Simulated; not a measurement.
## MoP (P-6m2): converging λ and the resistivity: electron–phonon run: scattering mesh 8×8×8

DFT PBE, scalar-relativistic, plane waves, PAW.

File input.yaml:

```yaml
crystal:
  lattice:
    - [3.2411872066, 0.0, 0.0]
    - [-1.6205936033, 2.8069504594, 0.0]
    - [0.0, 0.0, 3.1941829959]
  atoms:
    - { symbol: Mo, position: [0.0, 0.0, 0.0] }
    - { symbol: P, position: [0.3333333333, 0.6666666667, 0.5] }
kpoints:
  mp_grid: { grid: [9, 9, 8] }
hamiltonian:
  xc: pbe
scf:
  occupations: { method: methfessel_paxton, width: 0.2 }
output:
  eigenvalues: true
phonons:
  method: dfpt
  qmesh: [3, 3, 2]
  temperatures: { t_max: 1000, t_step: 50 }
  qpath:
    path:
      - [[0.0, 0.0, 0.0], [0.5, 0.0, 0.0], [0.33333333, 0.33333333, 0.0], [0.0, 0.0, 0.0], [0.0, 0.0, 0.5], [0.5, 0.0, 0.5], [0.33333333, 0.33333333, 0.5], [0.0, 0.0, 0.5]]
      - [[0.5, 0.0, 0.5], [0.5, 0.0, 0.0]]
      - [[0.33333333, 0.33333333, 0.5], [0.33333333, 0.33333333, 0.0]]
    npoints: 10
  electrical_resistivity:
    mesh: [8, 8, 8]
    temperatures: [20.0, 50.0, 80.0, 100.0, 150.0, 200.0, 273.0, 300.0, 400.0, 500.0, 600.0, 800.0]
  superconductivity: { mesh: [8, 8, 8], eliashberg_equations: false }
```

Started as:

```console
$ dft run input.yaml --threads 4 --pin off --max-ram 10240MiB --backend cpu --events-out ev --progress --plain --runs-dir out
```

**Question.** What does this run give for the resistivity at 300 K, log mean phonon energy omega log and resistivity against temperature?

Above the Debye range the phonon population grows as T, and so does the scattering: the resistivity is close to linear in T.

This step gave:

```yaml
resistivity_at_300_k: 12.19 μΩ cm, mean of the axes
coupling_constant_lambda: 0.2583
log_mean_phonon_energy_omega_log: 27.27 meV
transport_coupling_constant_lambda_tr: 0.3015, 0.3015, 0.3242 (xx, yy, zz)
drude_plasma_energy: 4.937, 4.937, 5.518 eV (xx, yy, zz)
resistivity_times_mean_free_path: 13.11, 13.11, 11.04 × 10⁻¹⁶ Ω m² (xx, yy, zz)
second_moment_phonon_energy_omega: 32.06 meV
coupling_lambda_by_branch: 0.0908, 0.0507, 0.0378, 0.0255, 0.0218, 0.0316 (branches by rank of frequency)
```

Resistivity, by row:

| T (K) | ρ_xx (μΩ cm) | ρ_yy | ρ_zz | ρ by Ziman's lowest order, mean | ρ by relaxation times, mean | within 2 % of the coarser mesh |
| --- | --- | --- | --- | --- | --- | --- |
| 20 | 6.94e-4 | 6.94e-4 | 7.32e-4 | 0.001573 | 0.001165 | no |
| 50 | 0.1858 | 0.1858 | 0.1406 | 0.3041 | 0.1807 | no |
| 80 | 1.06 | 1.06 | 0.772 | 1.337 | 0.9543 | no |
| 100 | 1.959 | 1.959 | 1.441 | 2.257 | 1.731 | no |
| 150 | 4.654 | 4.654 | 3.569 | 4.853 | 4.087 | no |
| 200 | 7.487 | 7.487 | 5.927 | 7.55 | 6.613 | no |
| 273 | 11.52 | 11.52 | 9.378 | 11.44 | 10.25 | no |
| 300 | 12.97 | 12.97 | 10.63 | 12.85 | 11.57 | no |
| 400 | 18.23 | 18.23 | 15.22 | 18.01 | 16.34 | no |
| 500 | 23.37 | 23.37 | 19.73 | 23.09 | 21.02 | no |
| 600 | 28.45 | 28.45 | 24.22 | 28.13 | 25.65 | no |
| 800 | 38.52 | 38.52 | 33.22 | 38.17 | 34.86 | no |

Measured cost: 60 s on 4 threads of Arm Neoverse V1, shared host (DFPT phonons and electron-phonon coupling, PBE, MoP, 2 atoms, k-mesh 9×9×8, cutoff 420 eV, q-mesh 3×3×2, dense mesh 8×8×8).

[Logs are printed without paths, hosts, clocks, repeated set-up lines and the standing remarks that a program may print on its own settings, such as how far it seeks lower states.]

[Hosts, paths, dates, database ids (printed as entryN), source tags and the programs' standing remarks are cut or masked in the printed files.]
